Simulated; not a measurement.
# Angle-resolved view of monolayer V2O5, part 4 of 6

Wanted: the bands by layer, the work function or ionisation potential, and valence spectra of monolayer V2O5.

DFT, PBEsol+U, plane-wave PAW, default files, scalar-relativistic.

So far, gap on the k-mesh (eV): step 3 (relaxation) 2.56.

### 4. Layer-resolved bands, DOS and potential (continued)

Maxima picked by a test of local sharpness, so broad peaks and shoulders can be missing; peaks within 0.45 eV of a curve's cut are left out. Valence peaks, by row:

```
photon energy (eV)  binding energy (eV)  height (% of the maximum within 13 eV)  main shell  its share (%)
              21.2                3.722                                   63.52        O 2p          75.94
              21.2                2.822                                   79.03        O 2p          77.85
              21.2                1.872                                     100        O 2p          82.42
              21.2               0.6722                                   99.49        O 2p          95.07
               100                15.82                                   29.83        O 2s          84.76
               100                3.722                                   65.77        O 2p          54.62
               100                2.822                                   81.31        O 2p          57.41
               100                1.922                                     100        O 2p          63.27
               100               0.6722                                   82.16        O 2p          87.67
               150                15.82                                   43.84        O 2s          88.62
               150                3.722                                   66.81        O 2p          50.97
               150                2.822                                   82.07        O 2p          53.47
               150                1.922                                     100        O 2p          58.96
               150               0.6722                                      79        O 2p          85.58
              1487                15.92                                   303.4        O 2s          97.39
              1487                3.722                                   57.81        O 2p          45.86
              1487                2.822                                   73.27        O 2p           45.9
              1487                1.972                                     100        O 2p          43.63
              1487               0.6722                                    68.8        O 2p          75.06
              8048                15.92                                   769.7        O 2s          96.32
              8048                3.672                                    43.7        V 4s          30.99
              8048                2.822                                    54.7        O 2s           42.1
              8048                1.972                                     100        O 2s          61.56
              8048               0.6722                                   51.36        O 2p          48.13
```

From the valence-band maximum. Table of planar mean, electrostatic potential by z:

```
z (Å)  planar mean, electrostatic potential (eV)
  0.0                                       8.77
  0.5                                       8.77
  1.0                                       8.77
  1.5                                       8.77
  2.0                                       8.77
  2.5                                       8.77
  3.0                                       8.77
  3.5                                       8.77
  4.0                                       8.77
  4.5                                       8.77
  5.0                                       8.77
  5.5                                       8.77
  6.0                                       8.76
  6.5                                       8.66
  7.0                                       7.80
  7.5                                       5.25
  8.0                                       4.49
  8.5                                       2.92
  9.0                                      -2.10
  9.5                                      -6.87
 10.0                                      -7.55
 10.5                                      -3.05
 11.0                                       2.04
 11.5                                       4.54
 12.0                                       4.89
 12.5                                       7.41
 13.0                                       8.60
 13.5                                       8.75
 14.0                                       8.77
 14.5                                       8.77
 15.0                                       8.77
 15.5                                       8.77
 16.0                                       8.77
 16.5                                       8.77
 17.0                                       8.77
 17.5                                       8.77
 18.0                                       8.77
 18.5                                       8.77
 19.0                                       8.77
```

Shapes are the site's partial DOS without matrix elements, which overweights lines from ligand s bands. Intensity against emission energy less the core level's binding energy, zero at the valence-band maximum; read off at these points; values in % of the unpolarised maximum:

```
emission energy less the core level's binding energy (eV)     O K  O K, E along x  O K, E along y  O K, E along z  V L-alpha
                                                    -19.0  0.0999          0.0989          0.0980           0.103       1.19
                                                    -18.0   0.150           0.145           0.143           0.162       2.54
                                                    -17.0   0.265           0.252           0.237           0.305       6.46
                                                    -16.0   0.365           0.309           0.282           0.504       12.4
                                                    -15.0   0.312           0.236           0.215           0.485       10.4
                                                    -14.0   0.217           0.198           0.192           0.262       3.94
                                                    -13.0   0.210           0.212           0.211           0.208       1.73
                                                    -12.0   0.242           0.252           0.253           0.220       1.11
                                                    -11.0   0.297           0.315           0.319           0.258      0.916
                                                    -10.0   0.385           0.413           0.419           0.323      0.911
                                                     -9.0   0.527           0.573           0.581           0.427       1.06
                                                     -8.0   0.777           0.861           0.871           0.600       1.42
                                                     -7.0    1.30            1.49            1.49           0.926       2.26
                                                     -6.0    2.94            3.65            3.44            1.73       4.91
                                                     -5.0    15.8            22.3            19.2            6.04       23.1
                                                     -4.0    48.4            52.8            68.7            23.8       78.1
                                                     -3.0    66.9            63.7            60.6            76.3       99.0
                                                     -2.0    86.1            84.6            69.7             104       96.2
                                                     -1.0    96.3            88.3            95.7             105       45.4
                                                     -0.7    99.9            91.8            95.2             113       33.7
                                                      0.0    55.4            52.4            51.6            62.3       13.0
                                                      1.0    3.76            3.60            3.59            4.08       2.62
```

Sums over each group's atoms; left-over states aren't shared out by site. Site centres, by row:

```
  group  element  shell  occupied states  centre of occupied part (eV)  centre up to the window's top (eV)
layer 1        O     2s             3.63                        -14.51                              -14.39
layer 1        O     2p            8.811                        -1.592                             -0.4984
layer 2        O     2s            10.51                        -15.99                              -14.93
layer 2        O     2p            29.01                        -2.333                              -1.643
layer 2        V     4s            1.426                        -12.73                              -11.79
layer 2        V     3d               13                        -4.105                              0.7712
layer 3        O     2s             3.63                        -14.51                              -14.39
layer 3        O     2p            8.811                        -1.592                             -0.4984
```

Window up to 5.6 eV. Shell moments, by row:

```
element  shell  occupied states an atom  centre of occupied part (eV)  rms width of occupied part (eV)  centre up to the window's top (eV)  rms width up to the window's top (eV)
      O     2s                    1.777                        -15.38                            2.704                              -14.72                                  4.454
      O     2p                    4.663                        -2.053                            1.481                              -1.184                                  2.598
      V     4s                   0.3565                        -12.73                            5.947                              -11.79                                  6.943
      V    4p*                   0.2816                        -6.465                            6.436                              -2.175                                    7.3
      V     3d                    3.251                        -4.105                            4.104                              0.7712                                  4.826
```

The spectra weight each projected shell by its atomic cross section (Dirac–Hartree–Slater) and angular factor, for unpolarised light with the analyser at 54.7° from the beam. Broadening, on top of any smearing of the DOS itself: a Gaussian of 0.3 eV and a Lorentzian of 0.05 eV plus 0.08 times the binding energy (full widths), Fermi edge at 20 K. Each atom is damped by exp[−depth/(λ cos θ)], θ = 30° from the normal, λ from the universal curve. Curves are cut 10 eV under the photon energy, above any shell that the free atom's threshold puts out of reach, or at the lower edge of the window: 11.2 eV at 21.2 eV, 19.1 eV at 100 eV, 19.1 eV at 150 eV, 19.1 eV at 1486.7 eV and 19.1 eV at 8047.8 eV. A star in tables and legends marks shells that hold the states left over by the projection (0.5 % of the filled ones), a stand-in for orbitals that the files don't project on. Dipole terms alone, which is rough above 3 keV; no background, satellites or final-state effects.

Share of each shell in the spectrum's area (%), by photon energy:

```
shell  21.2 eV  100 eV  150 eV  1486.7 eV  8047.8 eV
 O 2s      0.0    18.5    26.0       76.1       90.1
 O 2p     84.6    53.7    46.2       13.6        3.1
 V 4s      0.0     0.1     0.2        1.6        5.4
 V 3d     15.4    27.6    27.5        8.4        1.2
```

Cross sections used, in Mb an electron:

```
shell  21.2 eV  100 eV  150 eV  1486.7 eV  8047.8 eV
 O 2s        -    0.26    0.15     9.4e-4     7.3e-6
 O 2p      2.7    0.29   0.098     6.3e-5     9.4e-8
 V 4s    0.075   0.024   0.013     2.5e-4     5.5e-6
 V 3d      2.0    0.54    0.22     1.4e-4     1.3e-7
```

Regions along c: top from 11.1 to 16.1 Å, middle from 8.9 to 10.7 Å.

The largest force component on a free atom is 0.018 eV/Å, so the atoms are at rest for these settings too. The starting moments died away, so the state found is non-magnetic.

The run (SCF, states at listed k-points and DOS, PBEsol+U, spin-polarised, V2O5, 14 atoms, k-mesh 4×4×1, cutoff 420 eV) took 2.1 min on 4 threads of Arm Neoverse V2, shared host.

(Continued in part 5 of 6.)

[Logs are printed without paths, hosts, clocks, repeated set-up lines and the standing remarks that a program may print on its own settings, such as how far it seeks lower states.]

[Hosts, paths, dates, database ids (printed as entryN), source tags and the programs' standing remarks are cut or masked in the printed files.]

[Maps of the electrostatic potential energy from the program leave out the sawtooth potential of an applied field or a dipole correction, so their vacuum need not be flat; work functions include it.]
